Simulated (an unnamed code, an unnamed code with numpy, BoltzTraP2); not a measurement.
# TlNO2: band edges, effective masses and transport, part 2 of 2

How do electrons and holes move in TlNO2? Find the band edges, their curvature and the transport coefficients against doping.

unnamed code; DFT PBEsol, scalar-relativistic, plane waves, PAW.

So far, gap on the ground-state mesh (eV): step 2 (a first look on a coarse mesh) 1.71; step 3 (rough relaxation) 1.11; step 4 (relaxation) 1.00; step 5 (tight relaxation) 1.00; step 7 (curvature at the band edges) 1.00.

## Step 8: Boltzmann transport at constant relaxation time

Boltzmann transport with one relaxation time: doping only moves the chemical potential, and τ drops out of the Seebeck and Hall coefficients.

This step: DFT PBEsol, scalar-relativistic, plane waves, PAW (unnamed code with numpy post-processing).

Numbers from this step:

```
hole density-of-states mass at 300 K     : 3.07 m_e, all valleys
electron density-of-states mass at 300 K : 1.33 m_e, all valleys; rough where light
gap used                                 : 1.001 eV
```

Rigid bands, constant relaxation time; rows that the mesh does not resolve are left out. Transport, by row, the first 40 of 46 rows:

```tsv
T (K)	doping (cm^-3, + holes)	mu - E_VBM (eV)	S x (uV/K)	S y (uV/K)	S z (uV/K)	sigma/tau x (1/(Ω m s))	sigma/tau y (1/(Ω m s))	sigma/tau z (1/(Ω m s))	kappa_e/tau x (W/(m K s))	kappa_e/tau y (W/(m K s))	kappa_e/tau z (W/(m K s))	S² sigma/tau x (W/(m K² s))	S² sigma/tau y (W/(m K² s))	S² sigma/tau z (W/(m K² s))	R_H, B along z (cm³/C)	Lorenz number (1e-8 V²/K²)	conductivity mass (m_e)	minority/majority carriers	mean S with tau ~ 1/DOS (uV/K)
300	-1.00e21	1.28	-35.1	-39.3	-37	2.01e19	2.64e19	3.33e19	1.43e14	1.87e14	2.36e14	2.47e10	4.08e10	4.56e10	-0.00623	2.36	1.06	4.30e-23	-17.7
300	-3.00e20	1.122	-77.9	-85	-81.8	6.59e18	8.75e18	1.14e19	4.32e13	5.72e13	7.42e13	4.00e10	6.33e10	7.64e10	-0.0208	2.17	0.947	6.40e-20	-53.1
300	-3.00e19	1.001	-236.6	-246.6	-242.7	6.83e17	9.07e17	1.21e18	3.78e12	5.01e12	6.60e12	3.82e10	5.52e10	7.10e10	-0.208	1.83	0.907	6.80e-17	-199.8
300	-1.00e19	0.9681	-327.7	-338.1	-334	2.28e17	3.03e17	4.04e17	1.24e12	1.63e12	2.15e12	2.45e10	3.47e10	4.50e10	-0.624	1.79	0.903	7.30e-16	-289.2
300	-3.00e18	0.9353	-430.2	-440.7	-436.5	6.86e16	9.11e16	1.21e17	3.68e11	4.86e11	6.41e11	1.27e10	1.77e10	2.31e10	-2.08	1.77	0.902	8.70e-15	-391
300	-1.00e18	0.9064	-524.5	-535	-530.9	2.29e16	3.04e16	4.05e16	1.22e11	1.62e11	2.13e11	6.30e9	8.70e9	1.14e10	-6.23	1.77	0.902	8.00e-14	-485.1
300	-1.00e17	0.8467	-722.7	-733.3	-729.1	2.29e15	3.04e15	4.05e15	1.22e10	1.61e10	2.13e10	1.20e9	1.63e9	2.15e9	-62.3	1.77	0.902	8.10e-12	-683.3
300	1.00e17	0.1863	828.3	819.5	816.2	6.09e14	3.35e15	4.61e15	3.45e9	1.64e10	2.26e10	4.18e8	2.25e9	3.07e9	61.8	1.65	0.987	8.10e-12	785.6
300	1.00e18	0.1267	629.9	621	617.8	6.09e15	3.35e16	4.61e16	3.46e10	1.64e11	2.27e11	2.42e9	1.29e10	1.76e10	6.18	1.65	0.987	8.00e-14	587.2
300	3.00e18	0.0981	535.3	526.4	523.2	1.83e16	1.00e17	1.38e17	1.04e11	4.93e11	6.80e11	5.24e9	2.78e10	3.78e10	2.06	1.66	0.987	8.90e-15	492.6
300	1.00e19	0.0664	431.8	422.6	419.5	6.11e16	3.35e17	4.61e17	3.48e11	1.65e12	2.28e12	1.14e10	5.98e10	8.11e10	0.618	1.66	0.987	7.80e-16	389.1
300	3.00e19	0.0364	337.8	328	325.1	1.84e17	1.00e18	1.38e18	1.06e12	5.02e12	6.92e12	2.10e10	1.08e11	1.46e11	0.206	1.69	0.988	8.10e-17	295.2
300	1.00e20	-7.00e-4	236.7	224.9	222.6	6.27e17	3.33e18	4.57e18	3.71e12	1.74e13	2.40e13	3.51e10	1.68e11	2.27e11	0.0617	1.76	0.991	5.80e-18	194.4
300	1.00e21	-0.1366	80.5	52	56	7.46e18	3.05e19	4.19e19	5.29e13	2.09e14	2.89e14	4.84e10	8.24e10	1.31e11	0.00613	2.3	1.06	3.00e-21	35
600	-1.00e21	1.272	-69.4	-75	-70.5	1.97e19	2.58e19	3.24e19	2.62e14	3.31e14	4.13e14	9.49e10	1.45e11	1.61e11	-0.00625	2.15	1.08	6.80e-12	-36.1
600	-3.00e20	1.105	-137.1	-146.9	-141.9	6.41e18	8.49e18	1.10e19	7.59e13	9.80e13	1.25e14	1.21e11	1.83e11	2.21e11	-0.0208	1.93	0.98	5.70e-10	-99.9
600	-1.00e20	1.015	-219.2	-230.7	-225.5	2.19e18	2.90e18	3.79e18	2.41e13	3.13e13	4.02e13	1.05e11	1.54e11	1.93e11	-0.0625	1.8	0.952	9.80e-9	-179.2
600	-3.00e19	0.9403	-318.4	-330.5	-325.2	6.62e17	8.78e17	1.15e18	7.07e12	9.19e12	1.18e13	6.71e10	9.59e10	1.22e11	-0.208	1.74	0.943	1.40e-7	-276.8
600	-1.00e19	0.88	-411.7	-424	-418.6	2.21e17	2.93e17	3.85e17	2.34e12	3.04e12	3.92e12	3.75e10	5.27e10	6.74e10	-0.625	1.72	0.94	1.30e-6	-369.6
600	-3.00e18	0.8166	-515	-527.3	-522	6.64e16	8.81e16	1.16e17	7.01e11	9.13e11	1.18e12	1.76e10	2.45e10	3.15e10	-2.08	1.72	0.939	1.50e-5	-472.7
600	-1.00e18	0.7594	-609.5	-621.7	-616.3	2.21e16	2.94e16	3.85e16	2.36e11	3.14e11	4.06e11	8.22e9	1.14e10	1.46e10	-6.24	1.77	0.939	1.40e-4	-567.1
600	-1.00e17	0.6409	-798	-798.5	-789.7	2.25e15	3.02e15	3.96e15	4.83e10	1.39e11	1.89e11	1.43e9	1.93e9	2.47e9	-60.2	6.78	0.928	0.013	-755.8
600	1.00e17	0.418	828	833.8	842.9	7.30e14	3.24e15	4.46e15	8.48e10	1.33e11	1.78e11	5.00e8	2.26e9	3.17e9	54.5	7.82	1.02	0.013	773.6
600	1.00e18	0.2995	717.8	682.1	685.1	6.91e15	3.16e16	4.35e16	9.31e10	3.29e11	4.58e11	3.56e9	1.47e10	2.04e10	6.09	1.79	1.03	1.40e-4	655.1
600	3.00e18	0.2426	624	587.9	590.8	2.07e16	9.48e16	1.30e17	2.58e11	9.61e11	1.34e12	8.07e9	3.28e10	4.55e10	2.03	1.73	1.03	1.50e-5	561.3
600	1.00e19	0.1799	520.5	484.2	487.2	6.91e16	3.16e17	4.34e17	8.53e11	3.20e12	4.45e12	1.87e10	7.41e10	1.03e11	0.61	1.73	1.03	1.40e-6	457.7
600	3.00e19	0.1218	426.2	389.6	392.7	2.08e17	9.46e17	1.30e18	2.57e12	9.62e12	1.34e13	3.78e10	1.44e11	2.01e11	0.203	1.74	1.03	1.50e-7	363.4
600	1.00e20	0.055	323.9	286.1	289.6	7.00e17	3.14e18	4.31e18	8.73e12	3.24e13	4.52e13	7.34e10	2.57e11	3.62e11	0.0609	1.77	1.04	1.20e-8	260.9
600	3.00e20	-0.0147	233.5	192.5	197.3	2.16e18	9.26e18	1.27e19	2.75e13	9.99e13	1.39e14	1.18e11	3.43e11	4.96e11	0.0203	1.84	1.05	1.10e-9	170.1
600	1.00e21	-0.1197	145.7	95.1	103.7	7.69e18	2.91e19	4.02e19	1.01e14	3.42e14	4.77e14	1.63e11	2.63e11	4.32e11	0.00606	1.99	1.1	4.10e-11	84.2
900	-1.00e21	1.256	-100.8	-104.9	-99	1.92e19	2.47e19	3.09e19	3.64e14	4.18e14	5.15e14	1.95e11	2.71e11	3.02e11	-0.0063	1.93	1.13	5.30e-8	-54.7
900	-3.00e20	1.076	-180.2	-189.7	-183.5	6.19e18	8.13e18	1.04e19	1.05e14	1.27e14	1.60e14	2.01e11	2.93e11	3.50e11	-0.0209	1.76	1.03	1.80e-6	-134.7
900	-1.00e20	0.9629	-267.3	-278.4	-271.9	2.11e18	2.78e18	3.58e18	3.42e13	4.19e13	5.28e13	1.51e11	2.15e11	2.65e11	-0.0627	1.69	0.998	2.30e-5	-220.9
900	-3.00e19	0.8597	-368.1	-379.7	-373.1	6.37e17	8.41e17	1.09e18	1.03e13	1.30e13	1.64e13	8.64e10	1.21e11	1.51e11	-0.209	1.72	0.989	2.90e-4	-321.3
900	-1.00e19	0.7719	-460.5	-471	-463.9	2.14e17	2.82e17	3.66e17	3.81e12	5.80e12	7.51e12	4.53e10	6.26e10	7.86e10	-0.623	2.21	0.984	0.0027	-413.7
900	-3.00e18	0.6796	-547.4	-545.2	-532.4	6.65e16	8.95e16	1.16e17	2.48e12	6.55e12	8.89e12	1.99e10	2.66e10	3.29e10	-1.93	7.31	0.96	0.029	-502.6
900	-1.00e18	0.6078	-548.2	-488.8	-450.4	2.78e16	4.12e16	5.40e16	3.85e12	1.18e13	1.62e13	8.37e9	9.85e9	1.10e10	-3.76	28.8	-	0.19	-514.5
900	-1.00e17	0.5497	-361.8	-218.4	-139.7	1.60e16	3.06e16	4.08e16	6.18e12	1.53e13	2.07e13	2.09e9	1.46e9	7.97e8	-3.19	53.6	-	0.83	-358.1
900	1.00e17	0.5351	-267.4	-115.3	-31	1.46e16	3.07e16	4.12e16	6.71e12	1.51e13	2.05e13	1.04e9	4.08e8	39500000	-2.35	54.3	-	0.83	-275
900	1.00e18	0.4771	215.1	300.6	364.4	1.40e16	4.27e16	5.84e16	7.00e12	1.13e13	1.50e13	6.49e8	3.86e9	7.75e9	1.24	32.2	-	0.19	165.3
```

Mean of the diagonal. The Seebeck coefficient by p-type doping:

```tsv
p-type doping (cm^-3)	300 K (μV/K)	600 K (μV/K)	900 K (μV/K)
1.0e17	821	835	-138
1.0e18	623	695	293
3.0e18	528	601	548
1.0e19	425	497	531
3.0e19	330	403	445
1.0e20	228	300	342
3.0e20	-	208	249
1.0e21	62.8	115	151
```

The density of states has structure finer than the step of the table below, so its rows give means over 0.1 eV, whole bins alone (the curve runs from -1.5 to 2.5 eV). Peaks (eV: height): -1.48: 4.15, -0.86: 4.97, 1.94: 3.66, 2.42: 5.05.

Density of states against energy, zero at the valence-band maximum; means over each step:

energy (eV), density of states (states/eV/cell) and a bar:
```
     -1.4       0.47 ####
     -1.3       0.69 ######
     -1.2       1.11 #########
     -1.1       1.42 ############
     -1.0       2.13 #################
     -0.9       3.70 ##############################
     -0.8       2.57 #####################
     -0.7       1.53 ############
     -0.6       1.31 ###########
     -0.5       1.19 ##########
     -0.4       1.15 #########
     -0.3       1.14 #########
     -0.2       0.93 ########
     -0.1       0.56 #####
      0.0       0.18 #
      0.1       0.00 
      0.2       0.00 
      0.3       0.00 
      0.4       0.00 
      0.5       0.00 
      0.6       0.00 
      0.7       0.00 
      0.8       0.00 
      0.9       0.00 
      1.0       0.05 
      1.1       0.21 ##
      1.2       0.30 ##
      1.3       0.38 ###
      1.4       0.48 ####
      1.5       0.60 #####
      1.6       0.74 ######
      1.7       1.00 ########
      1.8       1.61 #############
      1.9       2.87 #######################
      2.0       2.53 ####################
      2.1       1.73 ##############
      2.2       1.73 ##############
      2.3       1.98 ################
      2.4       3.57 #############################
```

The hot, lightly doped rows show conduction by both carriers. Its onset is set by the gap, which a semilocal level does not get right.

Settings: bands on 10×8×8 points, 1714 star functions (5 a point), sums on 50×40×40; no shift of the gap.

The thermal density-of-states mass of electrons, 1.3 mₑ, agrees with 1.4 mₑ from the curvature and the valley count.

## Step 9: BoltzTraP2

A public code on the same bands checks the own sums.

This step: DFT PBEsol, scalar-relativistic, plane waves, PAW; rigid bands, constant relaxation time (BoltzTraP2 26.3.1).

Started as:

```
$ btp2 -vv -n 2 interpolate -m 8 -e -0.1 -E 0.1 boltztrap.boltztrap
$ btp2 -vv -n 2 integrate interpolation.bt2 300:1000:300
```

Elapsed: 2 s, on 2 threads of AMD EPYC 9R45, shared host; peak memory 0.58 GiB; 2.1 s of CPU time.

Resolved: 1.6 or more steps of the interpolation mesh to the thermal or Fermi wavevector, and some 400 points in the thermal shell; interpolated between the rows of .condtens and .halltens to the stated doping. Transport, by row:

```tsv
T (K)	doping (cm^-3, + holes)	mu - E_VBM (eV)	S x (uV/K)	S y (uV/K)	S z (uV/K)	sigma/tau x (1/(Ω m s))	sigma/tau y (1/(Ω m s))	sigma/tau z (1/(Ω m s))	kappa_e/tau x (W/(m K s))	kappa_e/tau y (W/(m K s))	kappa_e/tau z (W/(m K s))	R_H xyz, B along z (cm³/C)	resolved by the mesh
300	-1.00e21	1.28	-41.2	-40.9	-35.6	1.88e19	2.75e19	3.55e19	1.55e14	1.80e14	2.23e14	-0.0064	no
300	-3.00e20	1.123	-77	-84.6	-82.1	6.83e18	9.42e18	1.23e19	4.13e13	5.06e13	6.45e13	-0.0195	no
300	-1.00e20	1.05	-145.5	-152.4	-148.5	2.23e18	2.95e18	3.88e18	1.39e13	1.92e13	2.54e13	-0.0616	no
300	-3.00e19	1.003	-232.1	-247.6	-243	6.98e17	9.19e17	1.22e18	4.05e12	4.88e12	6.40e12	-0.201	no
300	-1.00e19	0.9694	-321	-341.6	-338.1	2.37e17	3.02e17	4.00e17	1.34e12	1.49e12	1.95e12	-0.609	no
300	-1.00e18	0.9077	-516.6	-540	-537.2	2.40e16	2.97e16	3.94e16	1.33e11	1.43e11	1.86e11	-6.13	no
300	1.00e18	0.1284	628.3	625.4	626.4	5.74e15	3.01e16	4.13e16	3.62e10	1.23e11	1.67e11	6.29	no
300	1.00e19	0.0679	430.9	426.1	426.8	5.76e16	3.06e17	4.19e17	3.65e11	1.26e12	1.72e12	0.624	no
300	3.00e19	0.0376	338.3	329.5	329.5	1.74e17	9.41e17	1.29e18	1.10e12	3.99e12	5.45e12	0.205	no
300	1.00e20	-1.00e-4	240.3	221.2	219.4	5.99e17	3.31e18	4.54e18	3.73e12	1.57e13	2.15e13	0.0596	no
300	3.00e20	-0.0466	154.8	128.8	127.2	1.96e18	9.46e18	1.29e19	1.21e13	6.33e13	8.76e13	0.0201	no
300	1.00e21	-0.1373	79.7	54.7	58.5	7.48e18	3.41e19	4.70e19	5.46e13	1.72e14	2.36e14	0.00568	no
600	-1.00e21	1.272	-70.2	-75.6	-70.7	1.97e19	2.59e19	3.28e19	2.63e14	3.29e14	4.10e14	-0.00615	no
600	-3.00e20	1.106	-136.9	-146	-141.4	6.44e18	8.58e18	1.11e19	7.56e13	9.77e13	1.25e14	-0.0203	no
600	-1.00e20	1.016	-219.6	-230.6	-225.9	2.20e18	2.92e18	3.80e18	2.42e13	3.12e13	4.00e13	-0.0608	no
600	-3.00e19	0.9413	-318	-330.6	-325.7	6.67e17	8.82e17	1.15e18	7.16e12	9.13e12	1.18e13	-0.203	no
600	-1.00e19	0.881	-411	-424.3	-419.4	2.23e17	2.94e17	3.85e17	2.38e12	3.01e12	3.88e12	-0.608	no
600	-1.00e18	0.7604	-608.5	-622.1	-617.2	2.24e16	2.95e16	3.86e16	2.39e11	3.08e11	3.98e11	-6.08	no
600	1.00e18	0.3001	719.2	681.9	685.9	6.80e15	3.09e16	4.25e16	9.09e10	3.20e11	4.45e11	5.95	yes
600	1.00e19	0.1804	522	484	488	6.81e16	3.09e17	4.25e17	8.42e11	3.13e12	4.36e12	0.595	yes
600	3.00e19	0.1223	427.7	389.3	393.3	2.05e17	9.28e17	1.28e18	2.54e12	9.46e12	1.32e13	0.198	yes
600	1.00e20	0.0553	325.3	285.6	290	6.93e17	3.09e18	4.25e18	8.62e12	3.22e13	4.48e13	0.0593	yes
600	3.00e20	-0.0147	234.3	192.4	197.9	2.15e18	9.17e18	1.26e19	2.72e13	9.96e13	1.39e14	0.0197	yes
600	1.00e21	-0.12	145.3	95	103.3	7.71e18	2.94e19	4.06e19	1.01e14	3.37e14	4.70e14	0.00593	no
900	-1.00e21	1.256	-101	-104.8	-98.9	1.92e19	2.47e19	3.10e19	3.64e14	4.17e14	5.13e14	-0.00617	yes
900	-3.00e20	1.076	-180.2	-189.2	-183.3	6.20e18	8.17e18	1.04e19	1.05e14	1.27e14	1.60e14	-0.0204	yes
900	-1.00e20	0.9636	-267.2	-277.9	-272	2.12e18	2.79e18	3.60e18	3.42e13	4.18e13	5.26e13	-0.0611	yes
900	-3.00e19	0.8604	-368	-379.3	-373.3	6.40e17	8.45e17	1.09e18	1.03e13	1.29e13	1.63e13	-0.203	yes
900	-1.00e19	0.7726	-460.3	-470.7	-464	2.15e17	2.84e17	3.67e17	3.82e12	5.76e12	7.47e12	-0.607	yes
900	-1.00e18	0.6084	-549.3	-490.7	-452.8	2.80e16	4.13e16	5.39e16	3.81e12	1.17e13	1.61e13	-3.99	yes
900	1.00e18	0.4773	214	299.1	363.7	1.40e16	4.24e16	5.80e16	6.97e12	1.13e13	1.50e13	-0.232	yes
900	1.00e19	0.314	562.4	510.7	519.9	7.50e16	2.94e17	4.06e17	2.59e12	5.77e12	7.91e12	0.562	yes
900	3.00e19	0.2279	479.2	424.1	432.1	2.23e17	8.78e17	1.21e18	4.38e12	1.30e13	1.82e13	0.193	yes
900	1.00e20	0.1309	377.4	321.4	329.5	7.49e17	2.92e18	4.02e18	1.34e13	4.19e13	5.87e13	0.0582	yes
900	3.00e20	0.0352	285	227.3	236	2.29e18	8.64e18	1.20e19	4.07e13	1.26e14	1.77e14	0.0194	yes
900	1.00e21	-0.093	188.8	126.3	136.8	7.96e18	2.76e19	3.83e19	1.42e14	4.20e14	5.88e14	0.00584	no
```

Where its mesh resolves the carriers it lies within 2 µV/K of the own sums, in the mean over directions.

## Step 10: Transport again, with the gap or the interpolation changed

Another number of star functions tests whether the interpolation has settled.

This step: DFT PBEsol, scalar-relativistic, plane waves, PAW (unnamed code with numpy post-processing).

This step gave:

```yaml
hole_density_of_states_mass_at_300_k: 3.09 m_e, all valleys
```

Mean of the diagonal. Table of Seebeck coefficient by n-type doping:

```tsv
n-type doping (cm^-3)	600 K (μV/K)	900 K (μV/K)
1.0e17	-796	-239
1.0e18	-616	-495
3.0e18	-522	-542
1.0e19	-419	-465
3.0e19	-325	-374
1.0e20	-226	-273
3.0e20	-142	-185
1.0e21	-71.8	-102
```

Mean of the diagonal. Table of Seebeck coefficient by p-type doping:

```tsv
p-type doping (cm^-3)	300 K (μV/K)	600 K (μV/K)	900 K (μV/K)
1.0e17	822	835	-137
1.0e18	624	695	294
3.0e18	529	601	548
1.0e19	425	497	531
3.0e19	331	403	445
1.0e20	229	300	342
3.0e20	-	208	249
1.0e21	-	115	150
```

The hot, lightly doped rows show conduction by both carriers. Its onset is set by the gap, which a semilocal level does not get right.

Settings: bands on 10×8×8 points, 694 star functions (2 a point), sums on 40×28×28; no shift of the gap.

For p-type 1e18 cm⁻³ at 900 K the Seebeck coefficient goes from 293 to 294 µV/K.

## Step 11: Another input tried, k-mesh 8×6×6

In this try the input is made faulty on purpose, to show what that does.

An input tried on the way.

This step: DFT PBEsol, scalar-relativistic, plane waves, PAW (unnamed code).

File input.yaml:

```yaml
crystal:
  lattice:
    - [3.4256613677, -0.0079811074, -0.1747392178]
    - [0.138154157, 4.4903985032, 0.0271087882]
    - [0.1239616515, 0.828562391, 4.4144310182]
  atoms:
    - { symbol: Tl, position: [0.9125863801, 0.9463284073, 0.0531305454] }
    - { symbol: "N", position: [0.5336092233, 0.4384675745, 0.5616232614] }
    - { symbol: O, position: [0.5262344409, 0.4053490446, 0.2902161528] }
    - { symbol: O, position: [0.5275719557, 0.7098539735, 0.5950290404] }
kpoints:
  mp_grid: { grid: [8, 6, 6] }
hamiltonian:
  xc: pbesol
scf:
  occupations: { method: fermi_dirac, width: 0.05, conduction_electrons: -0.2 }
output:
  forces: true
  stress: true
  eigenvalues: true
```

Started as:

```
$ dft run input.yaml --threads 2 --pin off --max-ram 5120MiB --backend cpu --events-out ev --progress --plain --runs-dir out
```

Elapsed: 0.02 s, on 2 threads; peak memory 0.042 GiB.

The program refused the input before any cycle.

The program's message: “Error: invalid value for `scf.occupations.conduction_electrons`: must be finite and ≥ 0.01; got -0.2”

The fault put into the input: a negative number of excited electrons.

## Step 12: What came out

```json
{
 "gap": "1.001 eV, indirect",
 "valence-band maximum": "T2",
 "conduction-band minimum": "R2",
 "electron masses (mₑ)": "0.417, 1.19, 5.11",
 "hole masses along [100], from the top branch down (mₑ)": "5.5",
 "hole masses along [001], from the top branch down (mₑ)": "0.547",
 "Seebeck coefficient at 300 K, n-type 1e19 cm⁻³ (x, y, z)": "-328, -338, -334 µV/K",
 "Seebeck coefficient at 300 K, p-type 1e19 cm⁻³ (x, y, z)": "432, 423, 420 µV/K"
}
```

What this shows: TlNO2 has an indirect gap of 1.00 eV at this level, from T2 to R2, with conductivity masses of 0.88 mₑ (from the curvature) for electrons and 0.99 mₑ (thermal average) for holes. The conduction valley is strongly anisotropic: its heaviest mass is 12 times its lightest. At low doping and high temperature, carriers excited across this gap cut the Seebeck coefficient and raise the Lorenz number. BoltzTraP2 and the finer own interpolation differ by 0 µV/K in the median over 16 shared points, 2 at most. Between 1e17 and 1e18 cm⁻³ the Seebeck coefficient of holes falls by 198 µV/K, the (k/e) ln 10 = 198 µV/K a decade of a non-degenerate gas. Semilocal functionals usually give gaps that are too small, and light masses that are too light along with them. Spin–orbit coupling is left out, which can shift and split bands of the heavier elements. Heavy hole masses rest on level differences of a few meV, which the changing plane-wave count disturbs at this cutoff; they can be off by a quarter.

[Launcher and loader lines and one remark on files are left out of these logs.]

[Logs are printed without paths, hosts, clocks, repeated set-up lines and the standing remarks that a program may print on its own settings, such as how far it seeks lower states.]

[Hosts, paths, dates, database ids (printed as entryN), source tags and the programs' standing remarks are cut or masked in the printed files.]
